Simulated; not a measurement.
# LiMgVO4 (Cmcm):V_Mg, thermodynamic levels from a 56-atom cell, part 2 of 2

Charge states of V_Mg in LiMgVO4 (Cmcm), set against the band edges. Model: a cell of 56 host atoms with 1 Mg taken out.

Place-levels on PBEsol runs: charge-transition levels and formation energies with image-charge correction and potential alignment at the atomic sites.

So far. Step 3 (place-levels, PBEsol): Under PBEsol the gap is 3.41 eV, (+1/0) 0.00 (with band filling), (0/−1) 0.07, (−1/−2) 0.51 eV.

### Step 3. place-levels, PBEsol (continued)

Levels between the charges placed, in eV above the valence top:

```
        gap (eV)  (+1/0)  (0/−1)  (−1/−2)
PBEsol      3.41    0.00    0.07     0.51
```

Corrections by state:

```
charge  moment (μB)  image terms and alignment (eV)  band filling (eV)                                ε used  over the lowest of its charge, as the program ranks them, band filling apart (eV)
    +1          3.0                          -0.279             -0.205  principal values (7.38, 8.58, 12.15)                                                                              0.000
     0          2.0                           0.000                  -                                     -                                                                              0.000
    −1          1.0                           0.544                  -  principal values (7.38, 8.58, 12.15)                                                                              0.000
    −2          0.0                           1.403                  -  principal values (7.38, 8.58, 12.15)                                                                              0.000
    +1          1.0                          -0.285                  -  principal values (7.38, 8.58, 12.15)                                                                              0.001
     0          0.0                           0.000                  -                                     -                                                                              0.062
```

The charged structures listed were also run neutral, and place-levels reads from each pair, by the potential or the spins, how wide the charge is by which they differ; that can be the carrier of either run.

```
charge  rms radius (Å)  spread where it is widest against the cell (Å)  wide from (Å)  reading
    +1             4.7                                            3.19           1.30     wide
    −1             5.2                                            3.16           1.30     wide
    −2             5.4                                            3.36           1.30     wide
```

The neutral runs of these pairs need not share the spin of the lowest neutral state, and very wide values only mean spread over the cell.

From the program's caveats on the states, each cut to its opening words:

- charge +1 (3 μB), −1 (1 μB), +1 (1 μB): it parts from the run at its places by a charge that spreads by about 3.2 Å along one vector (1.3 Å or more is wide), by its potential at epsilon [3.63, 3.69, [...]
- charge +1 (3 μB): a band-filling correction moves a carrier to the host's band edge, which changes its energy by -0.205 eV
- charge +1 (3 μB): its alignment with the host at atomic sites is doubtful: the mean over the far sites moves by -0.0832 eV from their farther parts to their nearer, more than [...]
- charge −1 (1 μB): its alignment with the host at atomic sites is doubtful: the mean over the far sites moves by +0.0861 eV from their farther parts to their nearer, more than [...]
- charge −1 (1 μB): the far atoms show a dipole or second moment of the defect's charge, for which the correction takes or leaves out 0.052 eV: further moments aren't read, and [...]
- charge −1 (1 μB): its displacements don't fall off away from the defect: farther atoms stand 0.012 Å off the host's places
- charge −2: it parts from the run at its places by a charge that spreads by about 3.4 Å along one vector (1.3 Å or more is wide), by its potential at epsilon [3.63, 3.69, [...]
- charge −2: its alignment with the host at atomic sites is doubtful: the mean over the far sites moves by +0.1542 eV from their farther parts to their nearer, more than [...]
- charge −2: the far atoms show a dipole or second moment of the defect's charge, for which the correction takes or leaves out 0.121 eV: further moments aren't read, and [...]
- charge −2: its displacements don't fall off away from the defect: farther atoms stand 0.017 Å off the host's places
- charge +1 (1 μB): its alignment with the host at atomic sites is doubtful: the mean over the far sites moves by -0.0734 eV from their farther parts to their nearer, more than [...]

Chemical potentials of the elements' reference phases, run alike. Formation energy by charge state (elemental references; gap 3.41 eV):

```
charge  at valence top (eV)  at conduction bottom (eV)  correction included (eV)
    +1                 9.57                      12.98                     -0.48
     0                 9.57                       9.57                      0.00
    −1                 9.64                       6.22                      0.54
    −2                10.14                       3.31                      1.40
```

```tsv
Fermi level (eV)	lowest formation energy (eV)
0.00	9.57
0.31	9.33
0.62	8.90
0.93	8.28
1.24	7.66
1.55	7.04
1.86	6.41
2.17	5.79
2.48	5.17
2.79	4.55
3.10	3.93
3.41	3.31
```

### Step 4. Levels against the band edges, r2SCAN

r2SCAN on the same structure is run to see how far the result rests on the functional, though not on the errors that semilocal functionals share; the sampling changes too, to one point at (¼, ¼, ¼), so differences hold both changes.

File qm2.r2scan/input.yaml:

```yaml
crystal:
  checkpoint: "../qm2.relax.run"
  host: checkpoint
total_charge: -2
basis:
  ecutwfc: 500
  xc_grid: 2
hamiltonian:
  xc: r2scan
kpoints:
  mp_grid: { grid: [1, 1, 1], shift: [0.25, 0.25, 0.25] }
scf:
  occupations: { method: fermi_dirac, width: 0.01 }
  max_iter: 100
output:
  forces: true
  eigenvalues: true
  charged_corrections:
    epsilon: [3.63, 3.69, 3.6]
    static_epsilon: [12.15, 8.58, 7.38]
    defect_position: [0.25, 0.75, 0.75]
checkpoint:
  write: "../qm2.r2scan.run"
  compress: false
  write_wavefunctions: false
  write_every: 100000
```

Wall time 25 s (4 threads of Arm Neoverse V1, shared host); peak memory 1.6 GiB.

File levels.r2scan.yaml:

```yaml
host:
  run: host.r2scan.run
  levels_from: { run: edges.r2scan.run }
states: [qm2.r2scan.run, qm1_M1.r2scan.run, q0.r2scan.run, q0_M2.r2scan.run, qp1_M1.r2scan.run, qp1_M3.r2scan.run]
geometry_from:
  qm2.r2scan.run: qm2.relax.run
  qm1_M1.r2scan.run: qm1_M1.relax.run
  q0.r2scan.run: q0.relax_smeared.run
  q0_M2.r2scan.run: q0_M2.relax.run
  qp1_M1.r2scan.run: qp1_M1.relax_smeared.run
  qp1_M3.r2scan.run: qp1_M3.relax.run
  host.r2scan.run: host.relax.run
chemical_potentials:
  Mg:
    energy: -1926.408907
    dataset: "<sha256 of the dataset>"
```

Launch:

```console
$ dft place-levels levels.r2scan.yaml -- --threads 4 --pin off --max-ram 7536MiB
```

Numbers of over 12 decimals in the logs are rounded to 6 here.

Output:

```text
(+1/0) 0.022 eV above the valence edge, 3.760 eV under the conduction edge
(0/-1) 0.130 eV above the valence edge, 3.652 eV under the conduction edge
(-1/-2) 0.616 eV above the valence edge, 3.165 eV under the conduction edge
formation energy of charge +1: +10.277 eV with the Fermi level at the valence edge
formation energy of charge 0: +10.299 eV with the Fermi level at the valence edge
formation energy of charge -1: +10.429 eV with the Fermi level at the valence edge
formation energy of charge -2: +11.046 eV with the Fermi level at the valence edge
  edges by r2scan of host.levels_from (edges.r2scan.run), its mesh sampled to repeats of 30.74 Å (the valence edge +0.112 eV and the conduction edge -0.043 eV from those of the host's own run), gap 3.782 eV; the host is sampled to repeats of 8.38 Å
[... the lines on each state left out ...]
```

Run time: 0.34 s. Hardware: 4 threads.

Under r2SCAN the gap is 3.78 eV, (+1/0) 0.02, (0/−1) 0.13, (−1/−2) 0.62 eV; the stage before (PBEsol, at other k-points) gave a gap of 3.41 eV and levels within 0.11 eV of these.

### Step 5. Cost and result

Levels between neighbouring charges, in eV above each run's own valence top:

```
                                        gap (eV)  (+1/0)  (0/−1)  (−1/−2)  CPU time a state at this stage (restarts are quicker than cold starts)
            PBEsol, 2×2×2 shifted mesh      3.41    0.00    0.07     0.51                                                                 6.8 min
r2SCAN on PBEsol structures, (¼, ¼, ¼)      3.78    0.02    0.13     0.62                                                                 4.2 min
```

### Step 6. What came out

```
gap of the host                                                             : 3.41 eV (PBEsol)
level (plus 1/0)                                                            : 0.00 eV above the valence top (-0.21 eV above the valence top without the band-filling term)
level (0/minus 1)                                                           : 0.07 eV above the valence top
level (minus 1/minus 2)                                                     : 0.51 eV above the valence top
lowest of the charges placed, just above the valence top (0.02 eV)          : 0
lowest of the charges placed, just below the conduction bottom (0.02 eV)    : −2
lowest formation energy at mid-gap of the charges run, elemental references : 6.73 eV
```

What this shows: Of the charges placed (−2, −1, 0 and +1), the lowest changes at 0.07 eV (0/−1) and 0.51 eV (−1/−2) above the valence top, in a gap of 3.41 eV. (0/−1) and (−1/−2) lie nearer to a band edge than the share of the finite-size correction in them (0.54 and 0.86 eV), and that correction holds for a localised charge alone. (0/−1) lies 0.07 eV from a band edge, less than the doubt on such levels. Charges below −2 were not placed, so these runs say nothing of levels that involve them. States placed: +1 at 3 μB and 1 μB; 0 at 2 μB and 0 μB; −1 at 1 μB; −2 at 0 μB. Other spin states or structures, where not listed, weren't placed. The program finds carriers beyond a band edge of the host and adds a band-filling term at charge +1 (-0.21 eV); steps to such a charge show no bound level, and a defect level inside a band would be read the same way. The program doubts the alignment of potentials for at least one state, a sign that the cell is small. What this leaves open: the images are only 8.4 Å apart; PBEsol makes the gap too small and tends to spread out bound carriers; where a gas molecule sets a chemical potential or the host's formation energy, its binding is uncorrected; force components of up to 0.27 eV/Å remain in a run at the final settings.

[Logs are printed without paths, hosts, clocks, repeated set-up lines and the standing remarks that a program may print on its own settings, such as how far it seeks lower states.]

[Hosts, paths, dates, database ids (printed as entryN), source tags and the programs' standing remarks are cut or masked in the printed files.]

[Where a table of states has a column of steps, it counts the stored structures, which are thinned; the runs took as many ionic steps or more.]

[A defect's name tells the site on which it was built; relaxed atoms can leave that site.]

[For some hosts the program warned that the k-mesh of the response run may be too coarse for force constants and the static dielectric constant; such warnings are not shown here.]
